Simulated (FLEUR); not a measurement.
# MnSe: one coupling from two orders, and a test

Can a spin model with one coupling foretell the energy of a further order of MnSe?

Calculated with FLEUR MaX-R8.1; LDA (VWN) with U = 5.9 eV, J = 0.9 eV on Mn d; all-electron FLAPW, Dirac cores, scalar-relativistic bands.

The experiments to compare with:

For MnSe, NaCl-type cubic (powder), “Structural and Magnetic Phase Transitions in MnTe-MnSe solid solutions” (2014, arxiv:1410.6562) quotes earlier work: ordering temperature (Neel temperature of cubic phase) about 130 K [literature value; sample partly (30%) converted to NiAs phase below about 270 K, stacking …].

The database entry behind the starting cell differs from later determinations by our own check (about 0.4 % short), so it need not match the best structure at ambient conditions.

## Step 1: The starting structure

The structure is cubic, space group Fm-3m (No. 225). The conventional cell has a = 5.440 Å, b = 5.440 Å, c = 5.440 Å, α = 90.00°, β = 90.00°, γ = 90.00°. Nearest to Mn lie 6 Se at 2.72 Å. Nearest to Se lie 6 Mn at 2.72 Å. Farther neighbours and most contacts between anions are not listed.

## Step 2: The parallel order

All energies count from this run. A Hubbard U acts on the open shell, since semilocal functionals spread its electrons too much.

inpgen writes inp.xml from crystal.txt; cutoffs, mixing, functional, smearing and local orbitals are then set in the file. The k list default-1 (kpts.xml, not shown) is a Γ-centred 8×8×8 mesh; where the ranks do not divide the number of points, some are split in two of half the weight.

Contents of inp.xml:

```
<?xml version="1.0" encoding="UTF-8" standalone="no"?>
<fleurInput fleurInputVersion="0.39">
   <comment>
      MnSe
   </comment>
   <calculationSetup>
      <cutoffs Kmax="3.6" Gmax="10.8" GmaxXC="10.8" numbands="0"/>
      <scfLoop itmax="130" minDistance="0.0001" maxIterBroyd="15" imix="Anderson" alpha="0.05" precondParam="0.0" spinf="2.0" sdNocoIR="T"/>
      <coreElectrons ctail="T" frcor="F" kcrel="0" coretail_lmax="0"/>
      <xcFunctional name="vwn" relativisticCorrections="F"/>
      <magnetism jspins="2"/>
      <soc l_soc="F" theta="0.0" phi="0.0" spav="F"/>
      <expertModes spex="0" secvar="F"/>
      <geometryOptimization l_f="F" forcealpha="1.0" forcemix="BFGS" epsdisp="0.00001" epsforce="0.00001"/>
      <ldaU l_linMix="F" mixParam="0.05" spinf="1.0"/>
   </calculationSetup>
   <cell>
      <bzIntegration valenceElectrons="31.0" mode="hist" fermiSmearingEnergy="0.00183747">
         <kPointListSelection listName="default-1"/>
         <xi:include xmlns:xi="http://www.w3.org/2001/XInclude" href="kpts.xml"> </xi:include>
      </bzIntegration>
      <xi:include xmlns:xi="http://www.w3.org/2001/XInclude" href="sym.xml"> </xi:include>
      <bulkLattice scale="1.0">
         <bravaisMatrix>
            <row-1>    0.0000000000000000     5.1400550589120000     5.1400550589120000</row-1>
            <row-2>    5.1400550589120000     0.0000000000000000     5.1400550589120000</row-2>
            <row-3>    5.1400550589120000     5.1400550589120000     0.0000000000000000</row-3>
         </bravaisMatrix>
      </bulkLattice>
   </cell>
   <atomSpecies>
      <species name="Manganese 4.500" element="Mn" atomicNumber="25">
         <mtSphere radius="2.51" gridPoints="829" logIncrement="0.015"/>
         <atomicCutoffs lmax="10" lnonsphr="8"/>
         <electronConfig flipSpins="F">
            <coreConfig>(1s1/2) (2s1/2) (2p1/2) (2p3/2)</coreConfig>
            <valenceConfig>(3s1/2) (3p1/2) (3p3/2) (4s1/2) (3d3/2) (3d5/2)</valenceConfig>
            <stateOccupation state="(3d3/2)" spinUp="1.75" spinDown="0.25"/>
            <stateOccupation state="(3d5/2)" spinUp="3.0" spinDown="0.0"/>
         </electronConfig>
         <energyParameters s="4" p="4" d="3" f="4"/>
         <ldaU l="2" U="5.9" J="0.9" l_amf="F"/>
         <lo type="SCLO" l="0" n="3" eDeriv="0"/>
         <lo type="SCLO" l="1" n="3" eDeriv="0"/>
      </species>
      <species name="Selenium (Se)" element="Se" atomicNumber="34">
         <mtSphere radius="2.51" gridPoints="829" logIncrement="0.015"/>
         <atomicCutoffs lmax="10" lnonsphr="8"/>
         <electronConfig flipSpins="F">
            <coreConfig>(1s1/2) (2s1/2) (2p1/2) (2p3/2) (3s1/2) (3p1/2) (3p3/2)</coreConfig>
            <valenceConfig>(4s1/2) (3d3/2) (3d5/2) (4p1/2) (4p3/2)</valenceConfig>
            <stateOccupation state="(4p1/2)" spinUp="0.666667" spinDown="0.666667"/>
            <stateOccupation state="(4p3/2)" spinUp="1.333333" spinDown="1.333333"/>
         </electronConfig>
         <energyParameters s="4" p="4" d="3" f="4"/>
      </species>
   </atomSpecies>
   <atomGroups>
      <atomGroup species="Manganese 4.500">
         <relPos label="                   1">.0000000000 .0000000000 .0000000000</relPos>
         <force calculate="T" relaxXYZ="TTT"/>
      </atomGroup>
      <atomGroup species="Selenium (Se)">
         <relPos label="                   2">1.000/2.000 1.000/2.000 1.000/2.000</relPos>
         <force calculate="T" relaxXYZ="TTT"/>
      </atomGroup>
   </atomGroups>
   <output dos="F" band="F" slice="F">
      <bandDOS minEnergy="-.5*Htr" maxEnergy="0.5*Htr" sigma="0.015" storeEVData="T"/>
      <plotting iplot="0" polar="F">
         <plot TwoD="T" vec1="  1.0  0.0  0.0" vec2="  0.0  1.0  0.0" vec3="  0.0  0.0  1.0" zero="  0.0  0.0  0.0" file="plot"/>
      </plotting>
      <moessbauerParams electricFieldGradient="F" isomerShift="F" coreHyperfine="F" valenceHyperfine="F"/>
   </output>
</fleurInput>
```

Contents of crystal.txt:

```
MnSe
&input film=F cartesian=F /
0.00000000000  2.72000000000  2.72000000000
2.72000000000  0.00000000000  2.72000000000
2.72000000000  2.72000000000  0.00000000000
1.8897261246
1.0 1.0 1.0

2
25 0.00000000000  0.00000000000  0.00000000000 : 4.500
34 0.50000000000  0.50000000000  0.50000000000

&kpt div1=8 div2=8 div3=8 gamma=T /
```

Command:

```console
$ OMP_NUM_THREADS=1 inpgen -f crystal.txt > inpgen.log  # inp.xml is then edited as shown
$ OMP_NUM_THREADS=1 mpirun -n 2 fleur_MPI > fleur.log
```

Output:

```text
Welcome to FLEUR        (www.flapw.de)
      MaX-Release 8.1          (www.max-centre.eu)

 ========== k-point set info ==========
 Selected k-point list: default-1
 k-point list type: mesh
 0 x 0 x 0
 Number of k points: 30

 [... set-up left out ...]
 no density matrix found ... skipping LDA+U
 Reset of history
 Iteration:     1   Distance:       4.89530337 me/bohr^3
 Iteration:     2   Distance:       6.86771205 me/bohr^3
 Iteration:     3   Distance:       6.48741758 me/bohr^3
 Iteration:     4   Distance:       2.41022564 me/bohr^3
[...]
[... left out ...]
            <freeEnergy value="-3583.5915888677"/>
            <extrapolationTo0K value="-3583.5915888677"/>
         </totalEnergy>
         [... left out ...]
         <ldaUDensityMatrixConvergence>
            <distance spin="1" distance="0.000000"/>
            <distance spin="2" distance="0.000000"/>
         </ldaUDensityMatrixConvergence>
         <densityConvergence units="me/bohr^3">
            <chargeDensity spin="1" distance="0.0000104388"/>
            <chargeDensity spin="2" distance="0.0000158337"/>
            <overallChargeDensity distance="0.0000200903"/>
            <spinDensity distance="0.0000177688"/>
         </densityConvergence>
      </iteration>
```

Elapsed: 12 s, on 2 MPI ranks of Arm Neoverse V2, shared host; peak memory 0.11 GiB; 24 s of CPU time.

Spin moment in the muffin-tin sphere by atom:

```
atom  spin moment in the muffin-tin sphere (μB)
 Mn1                                       4.70
 Se2                                       0.09
```

Read from the output:

* free energy: -97514.4949 eV
* program's band gap on this mesh (in a metal only a level spacing): 1.244 eV
* magnetization: 5 μB
* final state: ferromagnetic

After 15 cycles the largest moment stands at 4.70 μB.

## Step 3: The orders used for the fit

The other orders were run with the same settings, on meshes that hold the same points. Free energies are divided by the number of Mn atoms; q is in fractions of the reciprocal vectors of the first run's cell.

```
              order  atoms   mesh  free energy (eV)    eV per Mn  largest moment (μB)
                F +      2  8×8×8       -97514.4949  -97514.4949                 4.70
AF q=(0,1/2,1/2) +-      4  8×4×8      -195028.9934  -97514.4967                 4.68
```

## Step 4: Counting neighbours

With E = −Σ J e_i·e_j over ordered pairs of unit vectors, turning a neighbour from parallel to opposed costs 2J a Mn atom. So an order lies 2 Σ n J over the parallel one, n being the opposed neighbours in each shell.

```
shell  distance (Å)  neighbours  opposed in AF q=(0,1/2,1/2) +-  opposed in AF q=(0,0,1/2) +-
   J1          3.85          12                               8                             6
   J2          5.44           6                               0                             6
```

Only J1 is kept.

## Step 5: Solving

```
2 × 8 × J1 = -1.8 meV    (AF q=(0,1/2,1/2) +-)
J1 = -0.11 meV
```

## Step 6: The test

The couplings now give the orders that were left out:

```
2 × 6 × (-0.11) = -1.3 meV    (AF q=(0,0,1/2) +-)
```

The runs themselves:

```
            order  atoms   mesh  free energy (eV)    eV per Mn  largest moment (μB)  over the parallel order (meV)  foretold (meV)
AF q=(0,0,1/2) +-      4  8×8×4      -195029.0293  -97514.5146                 4.63                          -19.8            -1.3
```

## Step 7: One more shell

One try is to add the next shell, though changing moments can also cause the miss. Both differences then fix both couplings, and no order is left for a test.

```
2 × 8 × J1 = -1.8 meV    (AF q=(0,1/2,1/2) +-)
2 × 6 × J1 + 2 × 6 × J2 = -19.8 meV    (AF q=(0,0,1/2) +-)
J1 = -0.11 meV
J2 = -1.54 meV
```

## Step 8: Mean-field temperature

```
gain of AF q=(0,0,1/2) +- over disorder = (12 − 2 × 6) × (-0.11) + (6 − 2 × 6) × (-1.54) = 9.2 meV
T = 2 × 9.2 / (3 × 0.08617) = 71 K
```

## Step 9: Summary of results

```
effective coupling of the reversed pairs, counted on J1 (Mn–Mn at 3.85 Å) : -0.11 meV
largest miss on the orders left out                                       : 18 meV
J1 with two shells                                                        : -0.11 meV
J2 with two shells                                                        : -1.54 meV
mean-field ordering temperature                                           : 71 K
```

**Reading.** The model misses the order left out by 18 meV, 93 % of the largest distance from the parallel order, so it fails: these couplings alone don't describe the crystal. With the next shell added the couplings are J1 = -0.11 and J2 = -1.54 meV, untested. The largest moments of the orders differ by 1.5 % of the greatest. One difference fixes one number: it sums all reversed shells and need not be the coupling of the nearest one, even in sign. Mean field overstates the temperature of the model, and classical spins understate it for small quantum spins, by up to the factor (S+1)/S.

Comparison with the measured values:

| quantity | measured | LDA (VWN) with U = 5.9 eV, J = 0.9 eV on Mn d |
| --- | --- | --- |
| ordering temperature (mean field) (K) | 130 | 71 (-45.0 %) |

Measured values from arxiv:1410.6562 (2014).

Verdict: The ordering temperature is off by -45.0 %: a clear miss. No cell relaxation is part of this session.

[Logs and program files are shortened in this print: banners, set-up blocks, solver, clock and traceback lines can be left out without a mark of their own.]

[Logs are printed without paths, hosts, clocks, repeated set-up lines and the standing remarks that a program may print on its own settings, such as how far it seeks lower states.]

[Hosts, paths, dates, database ids (printed as entryN), source tags and the programs' standing remarks are cut or masked in the printed files.]

[Where a cell is said to come from a database of computed structures, the database is the Materials Project.]
